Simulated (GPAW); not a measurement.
## Cost against accuracy in the optics of TaN

Settings are changed, step by step, from a base run on TaN.

Main program and level: GPAW 26.7.0; DFT, PBE, plane-wave PAW (GPAW data sets), scalar-relativistic, RPA, optical limit.

## 1. Set-up

The structure is hexagonal, space group P6/mmm (No. 191). The conventional cell has a = 5.191 Å, b = 5.191 Å, c = 2.908 Å, α = 90.00°, β = 90.00°, γ = 120.00°. Nearest to Ta lie 6 N at 2.09 Å. Nearest to Ta lie 6 N at 2.60 Å. N has 6 Ta at 2.09 to 2.60 Å nearest. Farther neighbours and most contacts between anions are not listed.

Coordinates:

```
Ta N
1.0
     5.19100    0.00000    0.00000
    -2.59550    4.49554    0.00000
     0.00000    0.00000    2.90800
Ta N
3 3
Direct
  0.66667 0.33333 0.50000
  0.33333 0.66667 0.50000
  0.00000 0.00000 0.00000
  0.00000 0.50000 0.00000
  0.50000 0.50000 0.00000
  0.50000 0.00000 0.00000
```

## 2. Ground state

The self-consistent density comes first; it also tells whether there is a gap, which decides the occupations and the need for a Drude term.

This step: DFT, PBE, plane-wave PAW (GPAW data sets), scalar-relativistic, ground state (GPAW 26.7.0).

File gs.py:

```python
from ase import Atoms
from ase.dft.bandgap import bandgap
from gpaw import GPAW, PW, FermiDirac

atoms = Atoms(['Ta', 'Ta', 'Ta', 'N', 'N', 'N'],
              cell=[[5.190999999974, 0.000000000000, 0.000000000000],
                    [-2.595499999987, 4.495537871022, 0.000000000000],
                    [0.000000000000, 0.000000000000, 2.908000000000]],
              scaled_positions=[[0.666666666667, 0.333333333333, 0.500000000000],
                                [0.333333333333, 0.666666666667, 0.500000000000],
                                [0.000000000000, 0.000000000000, 0.000000000000],
                                [0.000000000000, 0.500000000000, 0.000000000000],
                                [0.500000000000, 0.500000000000, 0.000000000000],
                                [0.500000000000, 0.000000000000, 0.000000000000]],
              pbc=[True, True, True])
atoms.calc = GPAW(mode=PW(500), xc='PBE', kpts={'size': (5, 5, 8), 'gamma': True},
                  occupations=FermiDirac(0.05), maxiter=150, txt='gs.txt')
print('energy (eV)', atoms.get_potential_energy())
print('Fermi level (eV)', atoms.calc.get_fermi_level())
print('valence electrons', atoms.calc.get_number_of_electrons())
print('gap (eV)', bandgap(atoms.calc, output=None)[0])
print('direct gap (eV)', bandgap(atoms.calc, direct=True, output=None)[0])
atoms.calc.write('gs.gpw')
```

Started as:

```sh
OMP_NUM_THREADS=1 python gs.py
```

Numbers of over 12 decimals in the logs are rounded to 6 here.

Log:

```text
__  _  _
 | _ |_)|_||  |
 |__||  | ||/\| - 26.7.0

Versions:
  Python: 3.12.14
  ASE:    3.29.0
  Numpy:  2.5.5
  Scipy:  1.18.1
  Libxc:  7.0.0

Input parameters:
  mode=PW(ecut=500.0),
  kpts=MonkhorstPack(size=(5, 5, 8), gamma=True),
  maxiter=150,
  occupations=Occupations(name='fermi-dirac', width=0.05, fixmagmom=False),
  xc=XC(name='PBE')

Diagonalizing LCAO Hamiltonian
Converting LCAO to pw mode

            Ta
[...]
|          0 |       -55.253 |     2.000 |
|        ... |               |           |
|         20 |         8.321 |     2.000 |
|         21 |        10.697 |     2.000 |
[...]
|         35 |        17.567 |     0.000 |
|         36 |        17.567 |     0.000 |

No gap
No difference between direct/indirect transitions

--- standard output ---
energy (eV) -57.374800
Fermi level (eV) 13.899766
valence electrons 54.0
gap (eV) 0.0
direct gap (eV) 0.0
[key lines of the parts left out:]
Converged in 10 steps
Free energy:     -57.378660
dipole moment: (-15.764577, -27.305049, -32.139018)  # |e|*Ang
```

Elapsed: 24 s, on 1 thread of Intel Xeon Platinum 8559C (Emerald Rapids), shared host; peak memory 0.19 GiB.

Read-outs, printed or worked out from the files:

```
energy       : -57.3748 eV
Fermi energy : 13.90 eV
electrons    : 54
```

There are states at the Fermi level within the smearing, so the occupations stay smeared and the carriers get a Drude term.

## 3. Bands for the response

At the fixed density, many empty bands are solved on the mesh of the response, since the spectrum sums over them.

This step: DFT, PBE, plane-wave PAW (GPAW data sets), scalar-relativistic, bands at fixed density (GPAW 26.7.0).

File nscf.py:

```python
from ase.dft.bandgap import bandgap
from gpaw import GPAW, FermiDirac

calc = GPAW('gs.gpw').fixed_density(kpts={'size': (12, 12, 12), 'gamma': True}, nbands=57, convergence={'bands': 51},
                                    occupations=FermiDirac(0.05), txt='nscf.txt')
print('gap (eV)', bandgap(calc, output=None)[0])
print('direct gap (eV)', bandgap(calc, direct=True, output=None)[0])
print('top band over the Fermi level (eV)', min(calc.get_eigenvalues(kpt=k)[50] for k in range(len(calc.get_ibz_k_points()))) - calc.get_fermi_level())
calc.write('full.gpw', mode='all')
```

Started as:

```sh
OMP_NUM_THREADS=1 python nscf.py
```

Log:

```text
Diagonalizing LCAO Hamiltonian
Converting LCAO to pw mode
convergence criteria:
- Maximum integral of absolute [eigenst]ate change: 4e-08 eV^2 / valence electron
maximum number of iterations: 150

SCF iterations
|iter     |      energy | eigst |  dens |
|iter:   1||             | +1.62 |       |
|iter:   2||             | +0.84 |       |
|iter:   3||             | -0.09 |       |
[...]
|iter:  10||             | -5.90 |       |
|iter:  11||             | -6.82 |       |
|iter:  12||             | -7.54c|       |
SCF steps: 12
  __  _  _
 | _ |_)|_||  |
 |__||  | ||/\| - 26.7.0

Versions:
  Python: 3.12.14
  ASE:    3.29.0
  Numpy:  2.5.5
  Scipy:  1.18.1
  Libxc:  7.0.0

Input parameters:
  mode=PW(ecut=500.0),
  convergence={'bands': 51},
  gpts=array([27, 27, 15]),
  kpts=MonkhorstPack(size=(12, 12, 12), gamma=True),
  maxiter=150,
  nbands=57,
  occupations=Occupations(name='fermi-dirac', width=0.05, fixmagmom=False),
  parallel={},
  xc=XC(name='PBE')

--- standard output ---
gap (eV) 0.0
direct gap (eV) 0.0
top band over the Fermi level (eV) 14.801137
```

Wall time 2.9 min (1 thread); peak memory 0.45 GiB.

## 4. Dielectric function, RPA

Local fields let the induced charge screen the field inside the cell, which as a rule lowers ε, most along directions where the density is uneven.

This step: DFT, PBE, plane-wave PAW (GPAW data sets), scalar-relativistic, RPA, optical limit (GPAW 26.7.0).

File df.py:

```python
from gpaw.response.df import DielectricFunction

df = DielectricFunction('full.gpw', frequencies={'type': 'nonlinear', 'domega0': 0.03, 'omega2': 8},
                        ecut=50,
                        eta=0.2,
                        nbands=51,
                        rate=0.05,
                        txt='df.txt')
for direction in ['x', 'z']:
    df.get_dielectric_function(xc='RPA', direction=direction, filename=f'df_{direction}.csv')
```

Started as:

```sh
OMP_NUM_THREADS=1 python df.py
```

Log:

```text
Using integrator: PointIntegrator
NonLinearFrequencyDescriptor(from 0.000 to 89.005 eV, 530 points)
Nonperiodic BCs:  [False False False]
Using integrator: PointIntegrator
NonLinearFrequencyDescriptor(from 0.000 to 89.005 eV, 530 points)
Nonperiodic BCs:  [False False False]
Using integrator: PointIntegrator

Calculating chi0 body with:
    Ground state adapter containing:
    Number of spins: 1
    Number of kpoints: 1728
    Number of irreducible kpoints: 133
    Number of completely occupied states: 25
    Number of partially occupied states: 30

[...]
Integral kind: spectral function wings

Calculating drude chi0 with:
    Number of frequency points:530
    Plasma frequency decay rate: 0.05 eV

    Ground state adapter containing:
    Number of spins: 1
    Number of kpoints: 1728
    Number of irreducible kpoints: 133
    Number of completely occupied states: 25
    Number of partially occupied states: 30

Symmetries of q_c:
    Direct symmetries (Uq -> q): 24
    Indirect symmetries (TUq -> q): 0
In total 24 allowed symmetries.

133 groups of equivalent kpoints. 92.303241% reduction.

Integral kind: intraband
Plasma frequency:
[[3.03-0.j 0.  +0.j 0.  +0.j]
 [0.  +0.j 3.03-0.j 0.  +0.j]
 [0.  +0.j 0.  +0.j 3.02-0.j]]
```

Run time: 41 s. Hardware: 1 thread; peak memory 0.33 GiB.

The Im ε has structure finer than the step of the table below, so its rows give means over 0.5 eV, whole bins alone (the curve runs from 0.305 to 14.8 eV). Peaks (eV: height): E ∥ x 2.66: 14.1; E ∥ z 0.72: 36.5, 4.42: 14.7.

Sum at mesh points, not converged in k. Table of Im ε by photon energy; means over each step:

| photon energy (eV) | E ∥ x | E ∥ z |
| --- | --- | --- |
| 1.0 | 21.2 | 32.5 |
| 1.5 | 14.8 | 30.4 |
| 2.0 | 11.9 | 18.7 |
| 2.5 | 13.7 | 11.7 |
| 3.0 | 13.4 | 9.49 |
| 3.5 | 11.0 | 10.3 |
| 4.0 | 9.62 | 11.9 |
| 4.5 | 9.72 | 14.0 |
| 5.0 | 9.65 | 10.4 |
| 5.5 | 8.75 | 8.15 |
| 6.0 | 7.62 | 7.64 |
| 6.5 | 6.95 | 8.07 |
| 7.0 | 6.89 | 7.19 |
| 7.5 | 6.46 | 7.73 |
| 8.0 | 5.88 | 7.75 |
| 8.5 | 5.87 | 6.56 |
| 9.0 | 6.30 | 5.12 |
| 9.5 | 6.47 | 4.91 |
| 10.0 | 5.81 | 5.15 |
| 10.5 | 4.99 | 4.32 |
| 11.0 | 4.03 | 4.37 |
| 11.5 | 3.10 | 4.99 |
| 12.0 | 2.27 | 4.21 |
| 12.5 | 1.85 | 2.94 |
| 13.0 | 1.61 | 2.48 |
| 13.5 | 1.30 | 1.77 |
| 14.0 | 1.02 | 1.49 |
| 14.5 | 0.897 | 1.50 |

## 5. Carrier damping, 0.4 eV

The carriers' scattering rate is a typed number in the Drude term.

df.py, as its differences from that of step 4:

```diff
@@ -6,5 +6,5 @@
                         nbands=51,
-                        rate=0.05,
+                        rate=0.4,
                         txt='df.txt')
-for direction in ['x', 'z']:
+for direction in ['x']:
     df.get_dielectric_function(xc='RPA', direction=direction, filename=f'df_{direction}.csv')
```

Started as:

```sh
OMP_NUM_THREADS=1 python df.py
```

Log:

```text
Using integrator: PointIntegrator
NonLinearFrequencyDescriptor(from 0.000 to 89.005 eV, 530 points)
Nonperiodic BCs:  [False False False]
Using integrator: PointIntegrator
NonLinearFrequencyDescriptor(from 0.000 to 89.005 eV, 530 points)
Nonperiodic BCs:  [False False False]
Using integrator: PointIntegrator

Calculating chi0 body with:
    Ground state adapter containing:
    Number of spins: 1
    Number of kpoints: 1728
    Number of irreducible kpoints: 133
    Number of completely occupied states: 25
    Number of partially occupied states: 30

[...]
Integral kind: spectral function wings

Calculating drude chi0 with:
    Number of frequency points:530
    Plasma frequency decay rate: 0.4 eV

    Ground state adapter containing:
    Number of spins: 1
    Number of kpoints: 1728
    Number of irreducible kpoints: 133
    Number of completely occupied states: 25
    Number of partially occupied states: 30

Symmetries of q_c:
    Direct symmetries (Uq -> q): 24
    Indirect symmetries (TUq -> q): 0
In total 24 allowed symmetries.

133 groups of equivalent kpoints. 92.303241% reduction.

Integral kind: intraband
Plasma frequency:
[[3.03-0.j 0.  +0.j 0.  +0.j]
 [0.  +0.j 3.03-0.j 0.  +0.j]
 [0.  +0.j 0.  +0.j 3.02-0.j]]
```

Wall time 42 s (1 thread); peak memory 0.33 GiB.

The runs together. Table of Im ε by photon energy; read off at these points:

| photon energy (eV) | base run | carrier damping, 0.4 eV |
| --- | --- | --- |
| 0.50 | 29.7 | - |
| 1.00 | 21.3 | - |
| 1.50 | 14.4 | 16.0 |
| 2.00 | 11.9 | 12.7 |
| 2.50 | 13.8 | 14.2 |
| 2.66 | 14.1 | 14.4 |
| 3.00 | 13.6 | 13.8 |
| 3.50 | 10.9 | 11.0 |
| 4.00 | 9.63 | 9.72 |
| 4.50 | 9.77 | 9.84 |
| 5.00 | 9.77 | 9.82 |
| 5.50 | 8.75 | 8.78 |
| 6.00 | 7.53 | 7.56 |
| 6.50 | 6.93 | 6.96 |
| 7.00 | 6.95 | 6.97 |
| 7.50 | 6.42 | 6.43 |
| 8.00 | 5.87 | 5.89 |
| 8.50 | 5.84 | 5.85 |
| 9.00 | 6.29 | 6.29 |
| 9.50 | 6.49 | 6.49 |
| 10.00 | 5.78 | 5.79 |
| 10.50 | 5.03 | 5.03 |
| 11.00 | 4.03 | 4.04 |
| 11.50 | 3.10 | 3.10 |
| 12.00 | 2.25 | 2.25 |
| 12.50 | 1.84 | 1.84 |
| 13.00 | 1.61 | 1.62 |
| 13.50 | 1.30 | 1.31 |
| 14.00 | 1.01 | 1.01 |
| 14.50 | 0.905 | 0.907 |

The Im ε (base run) has a distinct peak at 2.66 eV. 

## 6. Tetrahedron sum

Tetrahedron integration interpolates energies linearly between mesh points.

df.py, as its differences from that of step 5:

```diff
@@ -6,3 +6,4 @@
                         nbands=51,
-                        rate=0.4,
+                        integrationmode='tetrahedron integration',
+                        rate=0.05,
                         txt='df.txt')
```

Started as:

```sh
OMP_NUM_THREADS=1 python df.py
```

Log:

```text
Using integrator: TetrahedronIntegrator
NonLinearFrequencyDescriptor(from 0.000 to 89.005 eV, 530 points)
Nonperiodic BCs:  [False False False]
Using integrator: TetrahedronIntegrator
NonLinearFrequencyDescriptor(from 0.000 to 89.005 eV, 530 points)
Nonperiodic BCs:  [False False False]
Using integrator: TetrahedronIntegrator

Calculating chi0 body with:
    Ground state adapter containing:
    Number of spins: 1
    Number of kpoints: 1728
    Number of irreducible kpoints: 133
    Number of completely occupied states: 25
    Number of partially occupied states: 30

[...]
In total 24 allowed symmetries.

133 groups of equivalent kpoints. 92.303241% reduction.

Calculating drude chi0 with:
    Number of frequency points:530
    Plasma frequency decay rate: 0.05 eV

    Ground state adapter containing:
    Number of spins: 1
    Number of kpoints: 1728
    Number of irreducible kpoints: 133
    Number of completely occupied states: 25
    Number of partially occupied states: 30

Symmetries of q_c:
    Direct symmetries (Uq -> q): 24
    Indirect symmetries (TUq -> q): 0
In total 24 allowed symmetries.

133 groups of equivalent kpoints. 92.303241% reduction.

Plasma frequency:
[[2.64+0.j 0.  +0.j 0.  +0.j]
 [0.  +0.j 2.64+0.j 0.  +0.j]
 [0.  +0.j 0.  +0.j 2.76+0.j]]
```

It took 36 s on 1 thread; peak memory 0.34 GiB.

The tetrahedron sum gives smoother curves; where it departs from the point sum, at least one of the two isn't converged on this mesh.

The runs together. The Im ε by photon energy; read off at these points:

| photon energy (eV) | base run | tetrahedron sum |
| --- | --- | --- |
| 0.50 | 29.7 | 15.4 |
| 1.00 | 21.3 | 17.7 |
| 1.11 | 21.7 | 18.4 |
| 1.50 | 14.4 | 13.2 |
| 2.00 | 11.9 | 11.4 |
| 2.50 | 13.8 | 12.4 |
| 2.66 | 14.1 | 12.9 |
| 3.00 | 13.6 | 14.0 |
| 3.50 | 10.9 | 12.4 |
| 4.00 | 9.63 | 10.4 |
| 4.50 | 9.77 | 9.96 |
| 5.00 | 9.77 | 10.0 |
| 5.50 | 8.75 | 8.83 |
| 6.00 | 7.53 | 7.33 |
| 6.50 | 6.93 | 6.83 |
| 7.00 | 6.95 | 6.94 |
| 7.50 | 6.42 | 6.45 |
| 8.00 | 5.87 | 5.87 |
| 8.50 | 5.84 | 5.49 |
| 9.00 | 6.29 | 6.06 |
| 9.50 | 6.49 | 6.40 |
| 10.00 | 5.78 | 5.73 |
| 10.50 | 5.03 | 5.15 |
| 11.00 | 4.03 | 4.32 |
| 11.50 | 3.10 | 3.24 |
| 12.00 | 2.25 | 2.29 |
| 12.50 | 1.84 | 1.78 |
| 13.00 | 1.61 | 1.63 |
| 13.50 | 1.30 | 1.31 |
| 14.00 | 1.01 | 1.05 |
| 14.50 | 0.905 | 0.970 |

## 7. Coarser mesh, 6×6×12

The spectrum is a sum over the zone, so the mesh is the first thing to converge.

This step: DFT, PBE, plane-wave PAW (GPAW data sets), scalar-relativistic, bands at fixed density (GPAW 26.7.0).

nscf.py, as its differences from that of step 3:

```diff
@@ -3,3 +3,3 @@
 
-calc = GPAW('gs.gpw').fixed_density(kpts={'size': (12, 12, 12), 'gamma': True}, nbands=57, convergence={'bands': 51},
+calc = GPAW('gs.gpw').fixed_density(kpts={'size': (6, 6, 12), 'gamma': True}, nbands=57, convergence={'bands': 51},
                                     occupations=FermiDirac(0.05), txt='nscf.txt')
```

Started as:

```sh
OMP_NUM_THREADS=1 python nscf.py
```

Log:

```text
Diagonalizing LCAO Hamiltonian
Converting LCAO to pw mode
convergence criteria:
- Maximum integral of absolute [eigenst]ate change: 4e-08 eV^2 / valence electron
maximum number of iterations: 150

SCF iterations
|iter     |      energy | eigst |  dens |
|iter:   1||             | +1.62 |       |
|iter:   2||             | +0.84 |       |
|iter:   3||             | -0.11 |       |
[...]
|iter:  10||             | -6.19 |       |
|iter:  11||             | -7.10 |       |
|iter:  12||             | -7.75c|       |
SCF steps: 12
  __  _  _
 | _ |_)|_||  |
 |__||  | ||/\| - 26.7.0

Versions:
  Python: 3.12.14
  ASE:    3.29.0
  Numpy:  2.5.5
  Scipy:  1.18.1
  Libxc:  7.0.0

Input parameters:
  mode=PW(ecut=500.0),
  convergence={'bands': 51},
  gpts=array([27, 27, 15]),
  kpts=MonkhorstPack(size=(6, 6, 12), gamma=True),
  maxiter=150,
  nbands=57,
  occupations=Occupations(name='fermi-dirac', width=0.05, fixmagmom=False),
  parallel={},
  xc=XC(name='PBE')

--- standard output ---
gap (eV) 0.0
direct gap (eV) 0.0
top band over the Fermi level (eV) 14.801137
```

Run time: 63 s. Hardware: 1 thread; peak memory 0.27 GiB.

## 8. Dielectric function on the coarser mesh, 6×6×12

This step: DFT, PBE, plane-wave PAW (GPAW data sets), scalar-relativistic, RPA, optical limit (GPAW 26.7.0).

df.py, as its differences from that of step 6:

```diff
@@ -6,3 +6,2 @@
                         nbands=51,
-                        integrationmode='tetrahedron integration',
                         rate=0.05,
```

Started as:

```sh
OMP_NUM_THREADS=1 python df.py
```

Log:

```text
Using integrator: PointIntegrator
NonLinearFrequencyDescriptor(from 0.000 to 89.005 eV, 530 points)
Nonperiodic BCs:  [False False False]
Using integrator: PointIntegrator
NonLinearFrequencyDescriptor(from 0.000 to 89.005 eV, 530 points)
Nonperiodic BCs:  [False False False]
Using integrator: PointIntegrator

Calculating chi0 body with:
    Ground state adapter containing:
    Number of spins: 1
    Number of kpoints: 432
    Number of irreducible kpoints: 49
    Number of completely occupied states: 25
    Number of partially occupied states: 30

[...]
Integral kind: spectral function wings

Calculating drude chi0 with:
    Number of frequency points:530
    Plasma frequency decay rate: 0.05 eV

    Ground state adapter containing:
    Number of spins: 1
    Number of kpoints: 432
    Number of irreducible kpoints: 49
    Number of completely occupied states: 25
    Number of partially occupied states: 30

Symmetries of q_c:
    Direct symmetries (Uq -> q): 24
    Indirect symmetries (TUq -> q): 0
In total 24 allowed symmetries.

49 groups of equivalent kpoints. 88.657407% reduction.

Integral kind: intraband
Plasma frequency:
[[3.33-0.j 0.  +0.j 0.  +0.j]
 [0.  +0.j 3.33-0.j 0.  +0.j]
 [0.  +0.j 0.  +0.j 3.99+0.j]]
```

It took 17 s on 1 thread; peak memory 0.31 GiB.

The sum runs over mesh points 0.23 Å⁻¹ apart with no interpolation, so peaks are partly noise of the mesh, and the Drude plasma energy, a sum over the Fermi surface, isn't converged.

The runs together. Im ε against photon energy; read off at these points:

| photon energy (eV) | base run | dielectric function on the coarser mesh, 6×6×12 |
| --- | --- | --- |
| 0.50 | 29.7 | 38.0 |
| 1.00 | 21.3 | 26.5 |
| 1.50 | 14.4 | 14.5 |
| 2.00 | 11.9 | 13.0 |
| 2.50 | 13.8 | 13.9 |
| 2.66 | 14.1 | 13.4 |
| 3.00 | 13.6 | 13.1 |
| 3.50 | 10.9 | 11.2 |
| 4.00 | 9.63 | 9.40 |
| 4.50 | 9.77 | 10.4 |
| 5.00 | 9.77 | 9.77 |
| 5.50 | 8.75 | 8.38 |
| 6.00 | 7.53 | 7.58 |
| 6.50 | 6.93 | 6.80 |
| 7.00 | 6.95 | 7.16 |
| 7.50 | 6.42 | 6.46 |
| 8.00 | 5.87 | 5.75 |
| 8.50 | 5.84 | 5.96 |
| 9.00 | 6.29 | 6.09 |
| 9.50 | 6.49 | 6.65 |
| 10.00 | 5.78 | 5.79 |
| 10.50 | 5.03 | 4.86 |
| 11.00 | 4.03 | 4.09 |
| 11.50 | 3.10 | 3.06 |
| 12.00 | 2.25 | 2.30 |
| 12.50 | 1.84 | 1.79 |
| 13.00 | 1.61 | 1.68 |
| 13.50 | 1.30 | 1.27 |
| 14.00 | 1.01 | 1.03 |
| 14.50 | 0.905 | 0.920 |

## 9. Results

**Reading.** The carriers' damping of 0.05 eV is typed, not computed; it shapes the response at the lowest energies. Spin-orbit coupling is left out although heavy atoms are present. The curves end at 15 eV, about where the summed bands run out. In this version of GPAW the matrix elements of the optical limit are incomplete, which can lower ε − 1 by up to a tenth where first-row anions or d states rule, and shift it by more in d metals. GPAW's carrier term has the form −ωp²/(ω + i·rate)², which damps like twice the rate and fails at low energy, so the curves leave the lowest energies out. In the base run the sum runs over mesh points 0.18 Å⁻¹ apart with no interpolation, so peaks are partly noise of the mesh, and the Drude plasma energy, a sum over the Fermi surface, isn't converged.

[Machine, clock and banner lines and Python warnings are left out of the logs.]

[Logs are printed without paths, hosts, clocks, repeated set-up lines and the standing remarks that a program may print on its own settings, such as how far it seeks lower states.]

[Hosts, paths, dates, database ids (printed as entryN), source tags and the programs' standing remarks are cut or masked in the printed files.]
